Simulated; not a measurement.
## Formation energy and levels of the self-interstitial Na_i (8-fold void) in NaF (Fm-3m)

Wanted: the transition levels of a self-interstitial in NaF (Fm-3m), from a cell of 54 host atoms with 1 Na put in.

Main program and level: unnamed code; place-levels on HSE06 runs: charge-transition levels and formation energies with image-charge correction and potential alignment at the atomic sites.

This is a report of a sequence of runs, with most program output left out.

## 1. The structure

The cell holds 55 atoms: 28 Na and 27 F. Cell: a = 9.816 Å, b = 9.816 Å, c = 9.816 Å, α = 60.0°, β = 60.0°, γ = 60.0°. It derives from NaF (space group Fm-3m). Nearest the centre at fractional (0.250, 0.250, 0.917): Na55 at 0.00 Å, Na25 at 2.00 Å, F2 at 2.00 Å, Na7 at 2.00 Å, Na19 at 2.00 Å, F12 at 2.00 Å, F24 at 2.00 Å, F6 at 2.00 Å.

Coordinates:

```xyz
55
Lattice="0.0000 6.9412 6.9412 6.9412 0.0000 6.9412 6.9412 6.9412 0.0000" Properties=species:S:1:pos:R:3 pbc="T T T"
Na    0.0000    0.0000    0.0000
F     2.3137    2.3137    2.3137
Na    2.3137    2.3137    0.0000
F     4.6275    4.6275    2.3137
Na    4.6275    4.6275    0.0000
F     6.9412    6.9412    2.3137
Na    2.3137    0.0000    2.3137
F     4.6275    2.3137    4.6275
Na    4.6275    2.3137    2.3137
F     6.9412    4.6275    4.6275
Na    6.9412    4.6275    2.3137
F     9.2550    6.9412    4.6275
Na    4.6275    0.0000    4.6275
F     6.9412    2.3137    6.9412
Na    6.9412    2.3137    4.6275
F     9.2550    4.6275    6.9412
Na    9.2550    4.6275    4.6275
F    11.5687    6.9412    6.9412
Na    0.0000    2.3137    2.3137
F     2.3137    4.6275    4.6275
Na    2.3137    4.6275    2.3137
F     4.6275    6.9412    4.6275
Na    4.6275    6.9412    2.3137
F     6.9412    9.2550    4.6275
Na    2.3137    2.3137    4.6275
F     4.6275    4.6275    6.9412
Na    4.6275    4.6275    4.6275
F     6.9412    6.9412    6.9412
Na    6.9412    6.9412    4.6275
F     9.2550    9.2550    6.9412
Na    4.6275    2.3137    6.9412
F     6.9412    4.6275    9.2550
Na    6.9412    4.6275    6.9412
F     9.2550    6.9412    9.2550
Na    9.2550    6.9412    6.9412
F    11.5687    9.2550    9.2550
Na    0.0000    4.6275    4.6275
F     2.3137    6.9412    6.9412
Na    2.3137    6.9412    4.6275
F     4.6275    9.2550    6.9412
Na    4.6275    9.2550    4.6275
F     6.9412   11.5687    6.9412
Na    2.3137    4.6275    6.9412
F     4.6275    6.9412    9.2550
Na    4.6275    6.9412    6.9412
F     6.9412    9.2550    9.2550
Na    6.9412    9.2550    6.9412
F     9.2550   11.5687    9.2550
Na    4.6275    4.6275    9.2550
F     6.9412    6.9412   11.5687
Na    6.9412    6.9412    9.2550
F     9.2550    9.2550   11.5687
Na    9.2550    9.2550    9.2550
F    11.5687   11.5687   11.5687
Na    8.0981    8.0981    3.4706
```

Known beforehand: the electronic dielectric constant, 1.90, and the static one, 5.29, computed on the host (DFPT, PBEsol).

The cell's shortest repeat is 9.8 Å.

## 2. Charge states

Levels follow from differences of total energies between charge states, each relaxed by itself.

Random displacements of about 0.05 Å break the site symmetry at the start, so that the relaxation can reach a distorted minimum if there is one. Forces are taken at one point at (¼, ¼, ¼). The cell holds 1 electron more than the neutral one, with a uniform background that keeps it neutral on the whole.

One state's input; the others differ in charge, spin, start and seed, and in occupations where the table says so.

File qm1.relax/input.yaml:

```yaml
crystal:
  lattice:
    - [0.0, 2.31374787, 2.31374787]
    - [2.31374787, 0.0, 2.31374787]
    - [2.31374787, 2.31374787, 0.0]
  atoms:
    - { symbol: Na, position: [0.0, 0.0, 0.0] }
    - { symbol: F, position: [0.5, 0.5, 0.5] }
  supercell: [3, 3, 3]
  defects: [{ interstitial: { symbol: Na, position: [0.25, 0.25, 0.916667] } }]
total_charge: -1
basis:
  ecutwfc: 420
  xc_grid: 2
hamiltonian:
  xc: pbesol
kpoints:
  mp_grid: { grid: [1, 1, 1], shift: [0.25, 0.25, 0.25] }
scf:
  occupations: { method: fixed }
  max_iter: 100
output:
  forces: true
  charged_corrections:
    epsilon: 1.9
    static_epsilon: 5.29
    defect_position: [0.25, 0.25, 0.916667]
relax:
  f_tol: 0.02
  max_steps: 60
  random_displacement: { amplitude: 0.05, seed: 7741 }
checkpoint:
  write: "../qm1.relax.run"
  compress: false
  write_wavefunctions: true
  write_every: 100000
```

Run with:

```
> dft run input.yaml --threads 32 --pin off --max-ram 84787MiB --backend cuda --events-out ev --progress --plain --runs-dir out --max-vram 78GiB
```

Exact exchange opens the gap and lessens the self-interaction that spreads bound carriers; this run is a single point that starts from the saved hybrid relaxation.

The run of this state that the levels use, under HSE06:

File qm1.hybq/input.yaml:

```yaml
crystal:
  checkpoint: "../qm1.hrelax.run"
  host: checkpoint
total_charge: -1
basis:
  ecutwfc: 420
  xc_grid: 2
hamiltonian:
  xc: hse06
kpoints:
  mp_grid: { grid: [1, 1, 1], shift: [0.25, 0.25, 0.25] }
scf:
  occupations: { method: fixed }
  max_iter: 100
output:
  forces: true
  charged_corrections:
    epsilon: 1.9
    static_epsilon: 5.29
    defect_position: [0.25, 0.25, 0.916667]
  eigenvalues: true
checkpoint:
  read: "../qm1.hrelax.run"
  write: "../qm1.hybq.run"
  compress: false
  write_wavefunctions: false
  write_every: 100000
```

Relaxations under PBEsol at one point at (¼, ¼, ¼); times on 1 × NVIDIA GB200 with 32 threads of Arm Neoverse V2, shared host:

```tsv
charge	moment (μB)	occupations	outcome	steps	largest displacement against the far atoms (Å)	time
−1	0	fixed	converged	5	0.41	2.5 s
0	1	fixed	converged	5	0.40	3.1 s
+1	0	fixed	converged	5	0.40	2.4 s
```

Relaxations under HSE06 at the zone centre alone; times on 1 × NVIDIA GB200 with 32 threads of Arm Neoverse V2, shared host:

```tsv
charge	moment (μB)	occupations	outcome	steps	largest displacement against the far atoms (Å)	time
−1	0	fixed	converged	1	0.41	2.9 s
0	1	fixed	converged	1	0.40	4 s
+1	0	fixed	converged	1	0.40	2.8 s
```

Single points under HSE06 at one point at (¼, ¼, ¼); times on 1 × NVIDIA GB200 with 32 threads of Arm Neoverse V2, shared host:

```tsv
charge	moment (μB)	occupations	outcome	time
−1	0	fixed	converged	4.6 s
0	1	fixed	converged	7.7 s
+1	0	fixed	converged	4.5 s
```

Distances (Å) from Na55 to the nearest atoms after relaxation with PBEsol:

```tsv
charge	moment (μB)	1.	2.	3.	4.	5.	6.
−1	0	F 2.07	F 2.07	F 2.07	F 2.07	Na 2.40	Na 2.40
0	1	F 2.06	F 2.06	F 2.06	F 2.06	Na 2.40	Na 2.40
+1	0	F 2.04	F 2.04	F 2.04	F 2.04	Na 2.39	Na 2.39
```

## 3. Levels against the band edges, HSE06, the zone centre alone

qm1.hyb/input.yaml, as its differences from qm1.hybq/input.yaml of step 2:

```diff
@@ -10,3 +10,3 @@
 kpoints:
-  mp_grid: { grid: [1, 1, 1], shift: [0.25, 0.25, 0.25] }
+  mp_grid: { grid: [1, 1, 1] }
 scf:
@@ -21,5 +21,6 @@
   eigenvalues: true
+  eigenstates: { localisation: true }
 checkpoint:
   read: "../qm1.hrelax.run"
-  write: "../qm1.hybq.run"
+  write: "../qm1.hyb.run"
   compress: false
```

Wall time 2.5 s (1 × NVIDIA GB200 with 32 threads of Arm Neoverse V2, shared host); peak memory 1.3 GiB.

File levels.hyb.yaml:

```yaml
host:
  run: host.hyb.run
states: [qm1.hyb.run, q0_M1.hyb.run, qp1.hyb.run]
geometry_from:
  qm1.hyb.run: qm1.hrelax.run
  q0_M1.hyb.run: q0_M1.hrelax.run
  qp1.hyb.run: qp1.hrelax.run
chemical_potentials:
  Na:
    energy: -1486.539577
    dataset: "<sha256 of the dataset>"
```

Run with:

```
> dft place-levels levels.hyb.yaml -- --threads 32 --pin off --max-ram 84787MiB
```

It took 0.16 s on 32 threads.

Under HSE06 the gap is 8.51 eV, (+1/0) 7.77, (0/−1) 8.39 eV.

## 4. Placing the levels, HSE06, one point at (¼, ¼, ¼)

A charged cell interacts with its images and the background, and its potential has another zero than the host's. place-levels removes the first by a point-charge model, screened by the static dielectric constant since the ions have relaxed around the charge, and the second by comparing potentials at atoms far from the defect.

The host is a run of the defect-free crystal in the same cutoffs, grids and k-points, so that basis and sampling errors cancel in part in the differences. The host is run in a cell of 2 atoms on a matching mesh. Its band edges are searched through the zone by a band path, so the gap is smaller than, or equal to, that on the mesh. Chemical potentials are energies per atom of Na (bcc), run with the same functional and cutoff.

File levels.hybq.yaml:

```yaml
host:
  run: host.hybq.run
states: [qm1.hybq.run, q0_M1.hybq.run, qp1.hybq.run]
geometry_from:
  qm1.hybq.run: qm1.hrelax.run
  q0_M1.hybq.run: q0_M1.hrelax.run
  qp1.hybq.run: qp1.hrelax.run
chemical_potentials:
  Na:
    energy: -1486.539577
    dataset: "<sha256 of the dataset>"
```

Run with:

```
> dft place-levels levels.hybq.yaml -- --threads 32 --pin off --max-ram 84787MiB
```

Run time: 0.14 s. Hardware: 32 threads.

Under HSE06 the gap is 8.50 eV, (+1/0) 8.01, (0/−1) 8.56 (outside the gap) (with band filling) eV; the stage before (HSE06, at other k-points) gave a gap of 8.51 eV and levels within 0.24 eV of these.

Levels between the charges placed, in eV above the valence top:

```tsv
	gap (eV)	(+1/0)	(0/−1)
HSE06	8.50	8.01	8.56
```

Corrections by state:

```tsv
charge	moment (μB)	image terms and alignment (eV)	band filling (eV)	ε used	over the lowest of its charge, as the program ranks them, band filling apart (eV)
+1	0.0	0.690	-	5.29	0.000
0	1.0	0.000	-	-	0.000
−1	0.0	0.004	-0.085	5.29	0.000
```

From the program's caveats on the states, each cut to its opening words:

- charge +1, −1: how wide its charge is, is not read beside other atoms or cores, and a band state would take no correction
- charge +1: its alignment with the host at atomic sites is doubtful: the mean over the far sites moves by -0.1071 eV from their farther parts to their nearer, more than [...]
- charge +1: its displacements don't fall off away from the defect: farther atoms stand 0.021 Å off the host's places
- charge 0 (1 μB): its alignment with the host at atomic sites is doubtful: the mean over the far sites moves by -0.1418 eV from their farther parts to their nearer, more than [...]
- charge 0 (1 μB): its displacements don't fall off away from the defect: farther atoms stand 0.022 Å off the host's places
- charge 0 (1 μB), −1: flagged: gap may close across zone
- charge 0 (1 μB): flagged: stability check not made
- charge −1: a band-filling correction moves a carrier to the host's band edge, which changes its energy by -0.085 eV
- charge −1: its alignment with the host at atomic sites is doubtful: the mean over the far sites moves by -0.1714 eV from their farther parts to their nearer, more than [...]
- charge −1: its displacements don't fall off away from the defect: farther atoms stand 0.023 Å off the host's places

Chemical potentials of the elements' reference phases, run alike. Formation energy by charge state (elemental references; gap 8.50 eV):

```tsv
charge	at valence top (eV)	at conduction bottom (eV)	correction included (eV)
+1	-3.92	4.59	0.69
0	4.09	4.09	0.00
−1	12.65	4.15	-0.08
```

```
Fermi level (eV)  lowest formation energy (eV)
            0.00                         -3.92
            0.77                         -3.14
            1.54                         -2.37
            2.32                         -1.60
            3.09                         -0.83
            3.86                         -0.05
            4.64                          0.73
            5.41                          1.50
            6.19                          2.27
            6.96                          3.04
            7.73                          3.82
            8.50                          4.09
```

## 5. Placing the levels, PBE0 form with 0.526 exact exchange

PBE0 form with 0.526 exact exchange on the same structure is run to see how far the result rests on the functional.

qm1.hyb2/input.yaml, as its differences from qm1.hyb/input.yaml of step 3:

```diff
@@ -8,3 +8,3 @@
 hamiltonian:
-  xc: hse06
+  xc: { preset: pbe0, exx: 0.526 }
 kpoints:
@@ -21,6 +21,5 @@
   eigenvalues: true
-  eigenstates: { localisation: true }
 checkpoint:
   read: "../qm1.hrelax.run"
-  write: "../qm1.hyb.run"
+  write: "../qm1.hyb2.run"
   compress: false
```

Run time: 3.7 s. Hardware: 1 × NVIDIA GB200 with 32 threads; peak memory 1.5 GiB; 9.5 s of CPU time.

File levels.hyb2.yaml:

```yaml
host:
  run: host.hyb2.run
states: [qm1.hyb2.run, q0_M1.hyb2.run, qp1.hyb2.run]
geometry_from:
  qm1.hyb2.run: qm1.hrelax.run
  q0_M1.hyb2.run: q0_M1.hrelax.run
  qp1.hyb2.run: qp1.hrelax.run
```

Run with:

```
> dft place-levels levels.hyb2.yaml -- --threads 32 --pin off --max-ram 84787MiB
```

Wall time 0.15 s (32 threads).

Under PBE0 form with 0.526 exact exchange the gap is 12.63 eV, (+1/0) 11.00, (0/−1) 11.63 eV; the stage before (HSE06, at other k-points) gave a gap of 8.50 eV and levels within 3.07 eV of these.

## 6. The ladder

Levels between neighbouring charges, in eV above each run's own valence top:

```tsv
	gap (eV)	(+1/0)	(0/−1)	GPU time a state at this stage (restarts are quicker than cold starts)
HSE06, zone centre alone	8.51	7.77	8.39	3.8 s
HSE06, (¼, ¼, ¼)	8.50	8.01	8.56	5.6 s
PBE0 form with 0.526 exact exchange on HSE06 structures, zone centre alone	12.63	11.00	11.63	4.8 s
```

## 7. Summary of results

| Quantity | Value |
| --- | --- |
| gap of the host | 8.50 eV (HSE06) |
| level (plus 1/0) | 8.01 eV above the valence top |
| level (0/minus 1) | 8.56 eV above the valence top, past the conduction bottom (8.64 eV above the valence top without the band-filling term) |
| lowest of the charges placed, just above the valence top (0.02 eV) | +1 |
| lowest of the charges placed, just below the conduction bottom (0.02 eV) | 0 |
| lowest formation energy at mid-gap of the charges run, elemental references | 0.34 eV |

Of the charges placed (−1, 0 and +1), the lowest changes at 8.01 eV (+1/0) above the valence top, in a gap of 8.50 eV. (+1/0) lies nearer to a band edge than the share of the finite-size correction in it (0.69 eV), and that correction holds for a localised charge alone. Charges above +1 were not placed, so these runs say nothing of levels that involve them. States placed: +1 at 0 μB; 0 at 1 μB; −1 at 0 μB. Other spin states or structures, where not listed, weren't placed. The program finds carriers beyond a band edge of the host and adds a band-filling term at charge −1 (-0.08 eV); steps to such a charge show no bound level, and a defect level inside a band would be read the same way. Under HSE06, the change of sampling (the zone centre alone against one point at (¼, ¼, ¼)) moves a level by 0.24 eV, which is the scale of doubt on levels at the coarser sampling. The program doubts the alignment of potentials for at least one state, a sign that the cell is small. Limits: one k-point off the zone centre stands for the whole zone; where a gas molecule sets a chemical potential or the host's formation energy, its binding is uncorrected.

[Logs are printed without paths, hosts, clocks, repeated set-up lines and the standing remarks that a program may print on its own settings, such as how far it seeks lower states.]

[Hosts, paths, dates, database ids (printed as entryN), source tags and the programs' standing remarks are cut or masked in the printed files.]

[Where a table of states has a column of steps, it counts the stored structures, which are thinned; the runs took as many ionic steps or more.]

[A defect's name tells the site on which it was built; relaxed atoms can leave that site.]

[For some hosts the program warned that the k-mesh of the response run may be too coarse for force constants and the static dielectric constant; such warnings are not shown here.]
